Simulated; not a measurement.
## ZnO (P6_3mc): V_O, q = +2

Aim: the structure, spin and electronic states of V_O in ZnO (P6_3mc) with charge +2. The model is a cell of 128 host atoms with 1 O taken out.

Program: an electronic-structure code. Level of theory: plane-wave PAW DFT, PBEsol and HSE06 form with 0.375 exact exchange; relaxation and single points of a defect supercell at fixed charge in a uniform background. Results are calculated unless marked as measured.

### Step 1. Starting point

The cell holds 127 atoms: 64 Zn and 63 O. Its edges and angles: a = 15.357 Å, b = 15.357 Å, c = 12.301 Å, α = 125.3°, β = 125.3°, γ = 94.3°. It derives from ZnO (space group P6_3mc). Nearest the centre at fractional (0.553, 0.387, 0.500): Zn8 at 1.98 Å, Zn116 at 1.98 Å, Zn86 at 1.98 Å, Zn20 at 1.99 Å, O15 at 3.22 Å, O93 at 3.22 Å, O92 at 3.22 Å, O78 at 3.22 Å. The cell carries charge +2.

Known beforehand: the electronic dielectric constant, (5.35, 5.35, 5.38), and the static one, (10.39, 10.39, 11.40), computed on the host (DFPT, PBEsol).

The cell's shortest repeat is 12.3 Å.

### Step 2. Geometry, PBEsol

Each atom starts 0.05 Å or so off its site in a random direction: a symmetric start keeps its symmetry, and would miss off-centre moves and Jahn–Teller distortions. Forces are taken at one point at (¼, ¼, ¼). The cell holds 2 electrons fewer than the neutral one, with a uniform background that keeps it neutral on the whole.

qp2.relax/input.yaml

```yaml
crystal:
  lattice:
    - [-4.87506331, 2.81461911, 5.22188359]
    - [4.87506331, -2.81461911, 5.22188359]
    - [1.6250211, 2.81461911, -5.22188359]
  atoms:
    - { symbol: Zn, position: [0.416613, 0.08328, 0.0] }
    - { symbol: Zn, position: [0.416613, 0.58328, 0.5] }
    - { symbol: Zn, position: [0.916613, 0.08328, 0.5] }
    - { symbol: Zn, position: [0.916613, 0.58328, 0.0] }
    - { symbol: Zn, position: [0.33328, 0.166613, 0.5] }
    - { symbol: Zn, position: [0.33328, 0.666613, 0.0] }
    - { symbol: Zn, position: [0.83328, 0.166613, 0.0] }
    - { symbol: Zn, position: [0.83328, 0.666613, 0.5] }
    - { symbol: O, position: [0.106875, 0.273542, 0.5] }
    - { symbol: O, position: [0.106875, 0.773542, 0.0] }
    - { symbol: O, position: [0.606875, 0.273542, 0.0] }
    - { symbol: O, position: [0.606875, 0.773542, 0.5] }
    - { symbol: O, position: [0.023542, 0.356875, 0.0] }
    - { symbol: O, position: [0.023542, 0.856875, 0.5] }
    - { symbol: O, position: [0.523542, 0.356875, 0.5] }
    - { symbol: O, position: [0.523542, 0.856875, 0.0] }
  supercell: [2, 2, 2]
  defects: [{ vacancy: 89 }]
total_charge: 2
basis:
  ecutwfc: 420
  xc_grid: 2
hamiltonian:
  xc: pbesol
kpoints:
  mp_grid: { grid: [1, 1, 1], shift: [0.25, 0.25, 0.25] }
scf:
  occupations: { method: fixed }
  max_iter: 60
output:
  forces: true
  charged_corrections:
    epsilon: [5.35, 5.35, 5.38]
    static_epsilon: [10.39, 10.39, 11.4]
    defect_position: [0.553438, 0.386771, 0.5]
relax:
  f_tol: 0.02
  max_steps: 60
  random_displacement: { amplitude: 0.05, seed: 13 }
checkpoint:
  write: "../qp2.relax.run"
  compress: false
  write_wavefunctions: true
  write_every: 100000
```

The run is started by

```
$ dft run input.yaml --threads 10 --pin off --max-ram 65945MiB --backend cuda --events-out ev --progress --plain --runs-dir out
```

Numbers of over 12 decimals in the logs are rounded to 6 here.

What it wrote:

```text
[... repeated set-up lines and file paths are left out, and long positions are rounded to six places ...]
Engine: dft, x86_64-unknown-linux-gnu
Pseudopotentials: kind: paw
Pseudopotential: Zn, paw, valence charge 12, recommended cutoff 420 eV (normal), Zn.paw
Pseudopotential: O, paw, valence charge 6, recommended cutoff 420 eV (normal), O.paw
Functional definition: PBEsol
  exchange = pbesol_x
  correlation = pbesol_c
device memory: the entry about to start is reckoned to put 7.4 GiB on a device that reports 78.6 GiB free
GPU FFT provider: cuFFT
GPU libraries: cuBLAS 13.8.2, cuFFT 12.4.0, cuSOLVER 12.3.4
Crystal: 127 atoms, lattice volume = 1528.572 Å³
Basis set: ecut = 420 eV, 29931 PW (Γ), exchange–correlation on 216×216×180 points (8 copies of the dense FFT grid, shifted against one another)
Bands: 699, of which v1, the nominal top of the filled ones, is band 572 counted from 1 (571 counted from 0)
Symmetry: 1 space group operations
k-points: 1
Non-local potential: Zn, projectors of the file, l = 0: 2, l = 1: 2, l = 2: 3, l = 3: 1
Non-local potential: O, projectors of the file, l = 0: 2, l = 1: 2, l = 2: 1
PAW form: soft (Blöchl's): semilocal exchange-correlation on the pseudo side does not see the compensation charge
PAW frozen core: Zn, regenerated for the run's functional, and the local potential with it (the file was generated under x = pbe(κ = 0.804, μ = 0.219515), c = pbe(β = 0.066725))
PAW frozen core: O, regenerated for the run's functional, and the local potential with it (the file was generated under x = pbe(κ = 0.804, μ = 0.219515), c = pbe(β = 0.066725))
PAW one-centre angular grid: Zn, 590 points (default); XC on 64 Gauss nodes
PAW one-centre angular grid: O, 110 points (default); XC on 64 Gauss nodes
Initial density: superposition of atomic densities (neutral atoms scaled as one to the charged cell's electrons: chi_scale 0, normalization atom), corrected by the library's trained network
Initial wavefunctions: pseudopotential atomic-orbital guess
GPU buffer pool allocated for 1049760 grid points (all kernels)
GPU transforms: local potential and band sums: pruned to the plane-wave sphere, on 108×108×81
Functional: x = pbesol(κ = 0.804, μ = 0.123457), c = pbesol(β = 0.046)
SCF iter   1: F=—  HF=-245348.463568 eV  |F-HF|=—  |Δ(HF+E_count)|=         —  Δρ=1.45e-2  dr2=5.26e0  ethr=1.77e-3  ⟨swp⟩=5.0  Hψ=1987  notcnv=0  defer=125
preconditioner: auto → Resta (q_TF=auto, 2.600 Å⁻¹)  ε∞=7.6  [insulator: Δε(μ)=0.946 eV  Ē_g=12.492 eV  n_scr=472 (ndim 8)  ℏωp=32.1 eV  f_vac=0.035  ε∞_Penn≈7.6]
SCF iter   2: F=—  HF=-245347.409933 eV  |F-HF|=—  |Δ(HF+E_count)|=    1.05e0  Δρ=3.85e-3  dr2=1.25e0  ethr=4.60e-4  ⟨swp⟩=2.0  Hψ=852  notcnv=0  defer=125
SCF iter   3: F=—  HF=-245347.191002 eV  |F-HF|=—  |Δ(HF+E_count)|=   2.19e-1  Δρ=2.34e-3  dr2=3.87e-1  ethr=1.09e-4  ⟨swp⟩=3.0  Hψ=731  notcnv=0  defer=125
SCF iter   4: F=—  HF=-245347.124169 eV  |F-HF|=—  |Δ(HF+E_count)|=   6.68e-2  Δρ=1.92e-3  dr2=3.52e-2  ethr=3.38e-5  ⟨swp⟩=3.0  Hψ=1092  notcnv=0  defer=125
SCF iter   5: F=—  HF=-245347.107861 eV  |F-HF|=—  |Δ(HF+E_count)|=   1.63e-2  Δρ=5.12e-4  dr2=5.35e-3  ethr=3.08e-6  ⟨swp⟩=2.0  Hψ=1258  notcnv=0  defer=125
SCF iter   6: F=—  HF=-245347.111559 eV  |F-HF|=—  |Δ(HF+E_count)|=   3.70e-3  Δρ=1.79e-4  dr2=1.18e-3  ethr=4.68e-7  ⟨swp⟩=2.0  Hψ=1152  notcnv=0  defer=125
SCF iter   7: F=—  HF=-245347.111528 eV  |F-HF|=—  |Δ(HF+E_count)|=   3.06e-5  Δρ=1.90e-4  dr2=3.99e-4  ethr=1.03e-7  ⟨swp⟩=2.0  Hψ=1151  notcnv=0  defer=125
SCF iter   8: F=—  HF=-245347.111466 eV  |F-HF|=—  |Δ(HF+E_count)|=   6.21e-5  Δρ=4.19e-5  dr2=1.14e-4  ethr=3.49e-8  ⟨swp⟩=2.0  Hψ=1151  notcnv=0  defer=125
SCF iter   9: F=-245347.111442 eV  HF=-245347.111448 eV  |F-HF|=5.97e-6  |Δ(HF+E_count)|=   1.75e-5  Δρ=2.41e-5  dr2=6.92e-6  ethr=8.74e-10  ⟨swp⟩=3.0  Hψ=2363  notcnv=0
SCF 1 converged in 9 iterations: F = -245347.111442 eV  dr2 = 6.92e-6
  greatest PAW one-centre occupation: 0.988 electrons in one spin orbital (limit 2), on the Zn atom at site 85 (counted from 0), in its partial waves of l = 2
relax step   1: F+E_penalty+E_count = -245347.11144243 eV  Δ(F+E_penalty+E_count) = +0.000e0 eV  max|allowed force component| = 1.296e0 eV/Å  Δτ_max = 0.0000 Å  (9 SCF iters, dr2 threshold 1.00e-5 eV, accepted)
[... the SCF cycles and remarks between the steps are left out from here to the last step ...]
relax step   2: F+E_penalty+E_count = -245348.54981223 eV  Δ(F+E_penalty+E_count) = -1.438e0 eV  max|allowed force component| = 1.067e0 eV/Å  Δτ_max = 0.1546 Å  (7 SCF iters, dr2 threshold 1.00e-4 eV, accepted)
relax step   3: F+E_penalty+E_count = -245349.82977096 eV  Δ(F+E_penalty+E_count) = -1.280e0 eV  max|allowed force component| = 4.071e-1 eV/Å  Δτ_max = 0.1984 Å  (8 SCF iters, dr2 threshold 7.12e-5 eV, accepted)
relax step   4: F+E_penalty+E_count = -245350.04372052 eV  Δ(F+E_penalty+E_count) = -2.139e-1 eV  max|allowed force component| = 9.699e-2 eV/Å  Δτ_max = 0.2000 Å  (7 SCF iters, dr2 threshold 2.41e-5 eV, accepted)
relax step   5: F+E_penalty+E_count = -245350.06181187 eV  Δ(F+E_penalty+E_count) = -1.809e-2 eV  max|allowed force component| = 1.892e-2 eV/Å  Δτ_max = 0.0503 Å  (8 SCF iters, dr2 threshold 5.88e-7 eV, accepted)
iter 1 solved again at ethr=2.15e-11 eV; its pass at ethr=3.10e-3 eV (dr2=2.46e-7 eV) is discarded
SCF iter   1: F=—  HF=-245350.061801 eV  |F-HF|=—  |Δ(HF+E_count)|=         —  Δρ=3.40e-6  dr2=2.29e-7  ethr=2.15e-11  ⟨swp⟩=2.0  Hψ=2341  notcnv=0  defer=120
SCF iter   2: F=-245350.061812 eV  HF=-245350.061812 eV  |F-HF|=3.79e-8  |Δ(HF+E_count)|=   1.07e-5  Δρ=1.53e-6  dr2=9.11e-8  ethr=8.74e-12  ⟨swp⟩=2.0  Hψ=2140  notcnv=0
SCF 6 converged in 2 iterations: F = -245350.061812 eV  dr2 = 9.11e-8
relax step   6: F+E_penalty+E_count = -245350.06181197 eV  Δ(F+E_penalty+E_count) = -9.275e-8 eV  max|allowed force component| = 1.893e-2 eV/Å  Δτ_max = 0.0000 Å  (2 SCF iters, accepted)
NSCF: frozen V_eff on 1 k-points
the band table was solved once a step of the walk had ended and its energy, with any forces and stress, was formed, with the checks that follow a solve (2938 applications of the Hamiltonian). They found nothing against the state; [...]
SCF converged after 2 iterations
Free energy (F): -245350.061812 eV
Harris-Foulkes:  -245350.061812 eV  (|F-HF|=3.79e-8)
Internal energy: -245350.061812 eV  (E = F + TS)
E sigma→0 (E₀):  -245350.061812 eV
Fermi energy:    6.878943 eV
--- Per-component energies (eV) ---
  E_band       = 1780.451053
  E_kinetic    = 19327.277008
  E_local      = -129980.522900  (includes V_loc(G=0)·N_el)
  E_nonlocal   = 42750.509337
  E_hartree    = 53418.600482
  E_xc         = -13184.237427
  E_vxc        = -9140.726709  (∫ρ·V_xc dr)
  E_paw        = -124461.381724  (= ΣΔE_a)
  E_vpaw       = -28013.431983  (= ΣTr[D̂ρ^β])
  E_aug_tail   = 0.132165  (compensation charges beyond the density's cutoff)
  E_ewald      = -93273.692607
  E_core_change = 53.253853  (= ΣΔE_core)
  E_smearing   = -0.000000  (= −TS)
  E_closure    = -0.000000  (closes the sum)
  E_deformation_potential = 27.894584  (in the stress; not in F)
  Σ components = -245350.061812   (vs F -245350.061812, Δ=0.00e0)
--- Forces (eV/Å), atoms counted from 1 ---
  atom   1  Zn     0.00190819     0.00376558    -0.00181536
  atom   2  Zn    -0.00316748     0.00214524     0.00032447
  [... 5 atoms left out ...]
  atom   8  Zn    -0.00103863    -0.00398862     0.01643839
  [... 6 atoms left out ...]
  atom  15  O      0.00075984    -0.00178401     0.00213816
  [... 4 atoms left out ...]
  atom  20  Zn    -0.00135961    -0.00172822    -0.01172320
  [... 57 atoms left out ...]
  atom  78  O     -0.00066054    -0.00117297     0.00107340
  [... 7 atoms left out ...]
  atom  86  Zn    -0.00254392     0.00395989     0.01893136
  [... 5 atoms left out ...]
  atom  92  O      0.00144207     0.00013518     0.00259409
  atom  93  O      0.00324330     0.00022415     0.00104978
  [... 1 atom left out ...]
  atom  95  O     -0.00470353     0.00180480    -0.00142052
  [... 20 atoms left out ...]
  atom 116  Zn     0.00113215     0.00333525     0.01588235
  [... 9 atoms left out ...]
  atom 126  O      0.00325686     0.00291524     0.00152495
  [... 1 atom left out ...]
  max |Σ_I F_I| component: 1.32e-5 eV/Å
--- Charged-cell corrections in eV (Makov–Payne, q = +2.000 e, ε = [10.390, 10.390, 11.400]) ---
  F (periodic)     = -245350.061812  (uncorrected; the corrections below are reported, never added to it)
  E_corr1          = +0.671972  (monopole, q²α_M/2ε̄L, of the cell on which ε is isotropic)
  F Makov-Payne    = -245349.389840  (F + E_corr1; no measured alignment; for a localised charge, not one spread in a band: unchecked)
  no potential alignment in this run, which stands beside a crystal: run the host's input off dft write-host-input, and read the two finished runs by dft place-levels (neither reads a slab, a wire or a sheet, whose cell leaves a vacuum)
--- Band table (eV) ---
  k-point 0: bands = ["-11.0269", "-10.9599", "-10.8911", "-10.8681", [... 691 left out ...] "16.5399", "16.7481", "16.9437", "17.0240"]
--- Relaxed structure (6 steps of the walk, 6 accepted, 0 SCFs on fresh bases) ---
  F+E_penalty+E_count = -245350.06181197 eV   max|allowed force component| = 1.893e-2 eV/Å
  atoms:
    - { symbol: Zn, position: [0.206645, 0.039171, -0.002837] }
    - { symbol: Zn, position: [0.206420, 0.291920, 0.250727] }
    [... 5 atoms left out ...]
    - { symbol: Zn, position: [0.383496, 0.321047, 0.190355] }
    [... 6 atoms left out ...]
    - { symbol: O, position: [0.260182, 0.177755, 0.247572] }
    [... 4 atoms left out ...]
    - { symbol: Zn, position: [0.433610, 0.266612, 0.500606] }
    [... 57 atoms left out ...]
    - { symbol: O, position: [0.511985, 0.429158, 0.249879] }
    [... 7 atoms left out ...]
    - { symbol: Zn, position: [0.693994, 0.320519, 0.500482] }
    [... 5 atoms left out ...]
    - { symbol: O, position: [0.512885, 0.177213, 0.500573] }
    - { symbol: O, position: [0.513186, 0.430774, 0.753581] }
    [... 1 atom left out ...]
    - { symbol: O, position: [0.762807, 0.428958, 0.500614] }
    [... 20 atoms left out ...]
    - { symbol: Zn, position: [0.693674, 0.631283, 0.810778] }
    [... 9 atoms left out ...]
    - { symbol: O, position: [0.762563, 0.679752, 0.751081] }
    [... 1 atom left out ...]
```

Elapsed: 11 s, on 1 × NVIDIA H100 80GB HBM3 with 10 threads of AMD EPYC 7R13 (Zen 3), shared host; peak memory 2.5 GiB.

Step by step:

```csv
step,energy less that of the first step (eV),largest force component (eV/Å)
1,0.0000,1.2959
2,-1.4384,1.0672
3,-2.7183,0.4071
4,-2.9323,0.0970
5,-2.9504,0.0189
6,-2.9504,0.0189
```

The atoms that moved most (Å, from the sites as typed, ahead of the random displacement, the mean shift of all atoms taken out):

```csv
atom,dx,dy,dz,length
Zn20,-0.004,0.003,-0.527,0.527
Zn116,0.399,0.222,0.147,0.480
Zn8,0.007,-0.456,0.147,0.479
Zn86,-0.392,0.226,0.145,0.476
Zn23,-0.054,0.032,-0.059,0.087
O27,0.003,-0.002,0.083,0.083
Zn24,0.060,0.025,-0.048,0.080
Zn5,0.008,-0.064,-0.048,0.080
```

The largest force component ends at 0.0189 eV/Å, within the tolerance of 0.02 eV/Å. The energy fell by 2.95 eV, counted from the randomly displaced start.

The atoms nearest to the centre after the run:

```csv
atom,distance (Å)
Zn86,2.453
Zn8,2.455
Zn116,2.461
Zn20,2.513
O15,3.225
O78,3.226
O95,3.227
O93,3.229
O126,3.229
Zn112,3.235
O92,3.236
O73,3.263
O11,3.266
O91,3.266
O12,3.268
O120,3.272
```

### Step 3. Single point on the relaxed structure

Defect states can disperse in a cell of this size, so the energy is taken again at a 2×2×2 shifted mesh, on the relaxed structure. This run also reports how far each state near the gap is spread.

The sampling is now a 2×2×2 shifted mesh.

qp2.semi/input.yaml

```yaml
crystal:
  checkpoint: "../qp2.relax.run"
  host: checkpoint
total_charge: 2
basis:
  ecutwfc: 420
  xc_grid: 2
hamiltonian:
  xc: pbesol
kpoints:
  mp_grid: { grid: [2, 2, 2], shift: [0.5, 0.5, 0.5] }
scf:
  occupations: { method: fixed }
  max_iter: 60
output:
  forces: true
  charged_corrections:
    epsilon: [5.35, 5.35, 5.38]
    static_epsilon: [10.39, 10.39, 11.4]
    defect_position: [0.553438, 0.386771, 0.5]
  eigenvalues: true
  eigenstates: { localisation: true }
  populations: true
checkpoint:
  read: "../qp2.relax.run"
  write: "../qp2.semi.run"
  compress: false
  write_wavefunctions: false
  write_every: 100000
```

What it wrote:

```text
[...]
crystal.checkpoint: the structure is that of <dir>, a `relax` run, at its step 6: its result, under pbesol at a charge of 2 e; 127 atoms read, 0 with a starting moment; crystal.structure_sha256 for this input is
[...]
GPU FFT provider: cuFFT
GPU libraries: cuBLAS 13.8.2, cuFFT 12.4.0, cuSOLVER 12.3.4
Crystal: 127 atoms, lattice volume = 1528.572 Å³
Basis set: ecut = 420 eV, 29931 PW (Γ), exchange–correlation on 216×216×180 points (8 copies of the dense FFT grid, shifted against one another)
Bands: 699, of which v1, the nominal top of the filled ones, is band 572 counted from 1 (571 counted from 0)
Symmetry: 1 space group operations
[...]
k-points: 4 of 8 (time reversal used)
[...]
GPU buffer pool allocated for 1049760 grid points (all kernels)
[...]
SCF iter   7: F=-245349.854739 eV  HF=-245349.854739 eV  |F-HF|=3.43e-8  |Δ(HF+E_count)|=   1.01e-8  Δρ=2.38e-6  dr2=9.32e-8  ethr=8.74e-12  ⟨swp⟩=14.2  Hψ=18151  notcnv=0
SCF 1 converged in 7 iterations: F = -245349.854739 eV  dr2 = 9.32e-8
[...]
SCF converged after 7 iterations
Free energy (F): -245349.854739 eV
[...]
Internal energy: -245349.854739 eV  (E = F + TS)
E sigma→0 (E₀):  -245349.854739 eV
Fermi energy:    6.957312 eV
[...]
--- Forces (eV/Å), atoms counted from 1 ---
  atom   1  Zn     0.00657712     0.00230967    -0.00072471
  atom   2  Zn     0.00276189    -0.00014979     0.00318463
  [... 5 atoms left out ...]
  atom   8  Zn    -0.00247194    -0.00487727     0.01371221
  [... 6 atoms left out ...]
  atom  15  O     -0.00349482    -0.00435190     0.00049715
  [... 4 atoms left out ...]
  atom  20  Zn    -0.00481964     0.00026836    -0.01313876
  [... 57 atoms left out ...]
  atom  78  O     -0.00669387     0.00104909     0.00170692
  [... 7 atoms left out ...]
  atom  86  Zn    -0.00598255     0.00595107     0.02333919
  [... 6 atoms left out ...]
  atom  93  O      0.00334266     0.00519651    -0.00058900
  [... 1 atom left out ...]
  atom  95  O     -0.00821338     0.00384407    -0.00895548
  [... 16 atoms left out ...]
  atom 112  Zn     0.00741596    -0.00478850    -0.00720997
  [... 3 atoms left out ...]
  atom 116  Zn     0.00117971     0.00501426     0.01315564
  [... 9 atoms left out ...]
  atom 126  O     -0.00169155     0.00702312     0.00214945
  [... 1 atom left out ...]
  max |Σ_I F_I| component: 2.80e-5 eV/Å
[...]
F Makov-Payne    = n/a  (the rows are of the electrons' constant alone; dft place-levels tells what screens the charge)
[...]
--- Band table (eV) ---
[...]
[... further k-points left out ...]
--- Löwdin populations: 127 sites ---
  site symbol       q [e]
     0     Zn     10.5721
     1     Zn     10.5722
  [... 5 atoms left out ...]
     7     Zn     10.6186
  [... 6 atoms left out ...]
    14      O      7.2280
  [... 4 atoms left out ...]
    19     Zn     10.6139
  [... 57 atoms left out ...]
    77      O      7.2257
  [... 7 atoms left out ...]
    85     Zn     10.6186
  [... 6 atoms left out ...]
    92      O      7.2280
  [... 1 atom left out ...]
    94      O      7.2255
  [... 16 atoms left out ...]
   111     Zn     10.5697
  [... 3 atoms left out ...]
   115     Zn     10.6186
  [... 9 atoms left out ...]
   125      O      7.2257
  [... 1 atom left out ...]
  spilling = 0.009899 (of n_electrons = 1144.000000)
```

Elapsed: 14 s, on 1 × NVIDIA H100 80GB HBM3 with 10 threads; peak memory 3.8 GiB; 91 s of CPU time.

Under PBEsol at a 2×2×2 shifted mesh the largest force component on this structure is 0.02 eV/Å.

From eigenstates.tsv, first k-point; energies on the run's zero. The participation number counts the atoms that a state is spread over, of 127; bands count from 0.

```csv
spin,band,energy (eV),occupation,participation,largest share on,share
both,566,6.577,2.00,86.5,O43,0.03
both,567,6.635,2.00,71.2,O47,0.03
both,568,6.714,2.00,87.4,O58,0.03
both,569,6.777,2.00,90.7,O47,0.02
both,570,6.786,2.00,68.0,O122,0.03
both,571,6.881,2.00,66.3,O26,0.03
both,572,8.707,0.00,71.8,Zn8,0.04
both,573,8.862,0.00,109.7,Zn86,0.02
both,574,9.545,0.00,47.7,Zn86,0.06
both,575,9.791,0.00,99.9,Zn116,0.03
both,576,9.960,0.00,98.0,O58,0.02
```

Under PBEsol at the first k-point of a 2×2×2 shifted mesh, the highest filled state is spread over 66 of 127 atoms, and the lowest empty one, 1.83 eV above it, is spread over 72 of 127 atoms.

Valence electrons by atom (Löwdin), nearest atoms first, with the excess over far atoms of the same element, which can also hold differences between inequivalent host sites (the log counts sites from 0):

```csv
atom,distance from the centre (Å),electrons,excess
Zn86,2.45,10.619,0.041
Zn8,2.45,10.619,0.041
Zn116,2.46,10.619,0.041
Zn20,2.51,10.614,0.036
O15,3.22,7.228,-0.004
O78,3.23,7.226,-0.006
O95,3.23,7.226,-0.006
O93,3.23,7.228,-0.004
```

(Continued in part 2 of 2.)

[Logs are printed without paths, hosts, clocks, repeated set-up lines and the standing remarks that a program may print on its own settings, such as how far it seeks lower states.]

[Hosts, paths, dates, database ids (printed as entryN), source tags and the programs' standing remarks are cut or masked in the printed files.]

[A defect's name tells the site on which it was built; relaxed atoms can leave that site.]

[For some hosts the program warned that the k-mesh of the response run may be too coarse for force constants and the static dielectric constant; such warnings are not shown here.]
